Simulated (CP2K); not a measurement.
# Core excitations of imidazole, part 3 of 3

Aim: the absorption lines of gas-phase imidazole (N K edge), atom by atom, and how they depend on functional, basis and the core-level correction. Measured (gas-phase electron energy loss (literature), quoted in Core Shell Investigation of 2-nitroimidazole, pmc:6454003, 2019): pyridine-like N 1s → π* (here N5 (bonded to 2 C)) at 399.9 eV and pyrrole-like N–H 1s → π* (here N3 (bonded to 2 C and H)) at 402.3 eV.

CP2K 2026.2; core excitations of imidazole by linear-response TDDFT with core-valence separation.

So far. Step 6 (Another basis, N K edge): Against PBEh(45%) in aug-cc-pVDZ, the leading lines move by +0.15 eV (N3, to 398.40) and +0.05 eV (N5, to 395.79). The next line of N3 over the strength cut lies 1.59 eV higher, against 0.94. Step 7 (Full TDDFT, N K edge): Against PBEh(45%) in aug-cc-pVDZ, the leading lines stay where they were.

## (8) Another input, N K edge

Level of this step: core excitations by linear-response TDDFT with core-valence separation, all-electron GAPW, PBEh(45%) (CP2K).

In this try the input is made faulty on purpose, to show what that does.

Contents of run.inp:

```
&GLOBAL
  PROJECT mol
  RUN_TYPE ENERGY
  PRINT_LEVEL LOW
&END GLOBAL
&FORCE_EVAL
  &DFT
    BASIS_SET_FILE_NAME EMSL_BASIS_SETS
    POTENTIAL_FILE_NAME POTENTIAL
    AUTO_BASIS RI_XAS MEDIUM
    CHARGE 0
    &MGRID
      CUTOFF 300
      REL_CUTOFF 50
      NGRIDS 5
    &END MGRID
    &QS
      METHOD GAPW
    &END QS
    &POISSON
      PERIODIC NONE
      PSOLVER WAVELET
    &END POISSON
    &SCF
      SCF_GUESS RESTART
      EPS_SCF 1.0E-07
      MAX_SCF 60
    &END SCF
    &XC
      &XC_FUNCTIONAL
        &HYB_GGA_XC_PBEH
          _BETA 0.45
        &END HYB_GGA_XC_PBEH
      &END XC_FUNCTIONAL
      &HF
        FRACTION 0.45
        &MEMORY
          MAX_MEMORY 3600
        &END MEMORY
      &END HF
    &END XC
    &XAS_TDP
      &DONOR_STATES
        DEFINE_EXCITED BY_INDEX
        ATOM_LIST 3 5
        STATE_TYPES 1s 1s
        N_SEARCH 5
        LOCALIZE
      &END DONOR_STATES
      TAMM_DANCOFF T
      N_EXCITED 30
      GRID N 150 200
      &KERNEL
        RI_REGION 3
        &XC_FUNCTIONAL
          &HYB_GGA_XC_PBEH
            _BETA 0.45
          &END HYB_GGA_XC_PBEH
        &END XC_FUNCTIONAL
      &END KERNEL
    &END XAS_TDP
    &LOCALIZE
    &END LOCALIZE
  &END DFT
  &SUBSYS
    &CELL
      ABC 13 13 13
      PERIODIC NONE
    &END CELL
    &TOPOLOGY
      &CENTER_COORDINATES
      &END CENTER_COORDINATES
    &END TOPOLOGY
    &COORD
      C    -0.813101   -0.936268    0.078256
      C    -0.899683    0.409895   -0.203552
      N     0.398629    0.878971   -0.123239
      C     1.199601   -0.188869    0.197837
      N     0.496066   -1.302797    0.329066
      H    -1.618321   -1.662454    0.118202
      H    -1.733653    1.058655   -0.441641
      H     0.696930    1.836003   -0.276532
      H     2.273532   -0.093137    0.321603
    &END COORD
    &KIND C
      BASIS_SET aug-cc-pVDZ
      POTENTIAL ALL
    &END KIND
    &KIND N
      BASIS_SET aug-cc-pVDZ
      POTENTIAL ALL
    &END KIND
    &KIND H
      BASIS_SET aug-cc-pVDZ
      POTENTIAL ALL
    &END KIND
  &END SUBSYS
&END FORCE_EVAL
```

Command:

```
OMP_NUM_THREADS=2 cp2k.psmp -i run.inp -o run.out
```

Numbers of over 12 decimals in the logs are rounded to 6 here.

Output:

```text
 [... SCF ...]
 Total energy:                                              -226.003453
 [...]
  # Start of calculations for donor state of type 1s for atom   3 of kind N
    The following localized MO(s) have been associated with the donor state(s)
    based on the overlap with the components of a minimal STO basis:
                                             Spin   MO index     overlap(sum)
                                                1          1          0.99273
[...]
Mulliken population analysis retricted to the associated MO(s) yields:
                                                  Spin  MO index     charge
                                                     1         2      0.993
    Calculations done:
    First singlet XAS excitation energy (eV):                400.120619
  !===========================================================================!
  !     End of TDDFPT driven X-rays absorption spectroscopy calculations      !
  !===========================================================================!
 ENERGY| Total FORCE_EVAL ( QS ) energy [hartree]           -226.003453
```

The job ended after 20 s (2 threads of Arm Neoverse V1, shared host; peak memory 1.5 GiB).

The input has a fault: exact exchange is left out of the kernel though the ground state has it. Against PBEh(45%) in aug-cc-pVDZ, the leading line moves by +5.21 eV, to 403.46 eV; the strength of N3's goes from 0.0355 to 0.0119, so the two may not be the same state. For N5 the rule picks another line of the list in the two runs, so no shift is given. The next line of N3 over the strength cut lies 0.64 eV higher, against 0.94.

Exact exchange in the kernel carries most of the electron–hole attraction. Without it the lines fall back towards bare orbital-energy differences, higher up and mixed.

```
                    atom  energy (eV)  states  strength, one atom
N3 (bonded to 2 C and H)       403.46       1              0.0119
                               404.10       1              0.0023
                               406.25       1              0.0024
                               407.37       1              0.0072
      N5 (bonded to 2 C)       401.21       1              0.0034
                               401.98       1              0.0015
                               402.50       1              0.0136
                               403.07       2              0.0024
```

## (9) The N K edge level by level

```
           level  exact exchange (%)  N3 (eV)  N5 (eV)
             PBE                   0  382.36*  381.12*
       PBEh(45%)                  45   398.25   395.74
PBEh(45%) + GW2X                  45   403.17   400.69
```

Leading lines; a star marks one with a weaker line over the strength cut below it.

## (10) Against the measurement, N K edge

Computed minus measured (eV); the lines are matched by atom and order, which is our assignment:

```
                level  pyridine-like N 1s → π* (here N5 (bonded to 2 C)), 399.9 eV  pyrrole-like N–H 1s → π* (here N3 (bonded to 2 C and H)), 402.3 eV
                  PBE                                                       -18.78                                                              -19.94
            PBEh(45%)                                                        -4.16                                                               -4.05
     PBEh(45%) + GW2X                                                        +0.79                                                               +0.87
    PBEh(45%), 6-31G*                                                        -4.11                                                               -3.90
PBEh(45%), full TDDFT                                                        -4.16                                                               -4.05
```

## (11) Outcome

```
N 1s ionisation energy, PBEh(45%) + GW2X  : N3 407.13 and N5 405.03 eV
N K edge, leading lines, PBEh(45%) + GW2X : N3 403.17 eV and N5 400.69 eV
```

What this shows: Against the measurement, PBEh(45%) + GW2X comes nearest (0.83 eV off in the mean); the measured separation of 2.40 eV is given as 1.24, 2.51 and 2.48 eV by the levels in order. One molecule doesn't rank the functionals. At PBEh(45%) + GW2X the leading lines run from N5 (bonded to 2 C) to N3 (bonded to 2 C and H) over 2.48 eV. Lines are vertical, at one geometry, with no vibrational structure. GW2X ionisation energies and lines can be off by 1 to 2 eV either way, and a good line position may hide errors that cancel. These values hold no scalar relativity, about 0.2 eV for N 1s. Rydberg lines, and the discretised continuum above threshold, depend on the basis and the box.

[Banner, clock and machine lines of the logs are left out without a mark of their own.]

[Logs are printed without paths, hosts, clocks, repeated set-up lines and the standing remarks that a program may print on its own settings, such as how far it seeks lower states.]

[Hosts, paths, dates, database ids (printed as entryN), source tags and the programs' standing remarks are cut or masked in the printed files.]
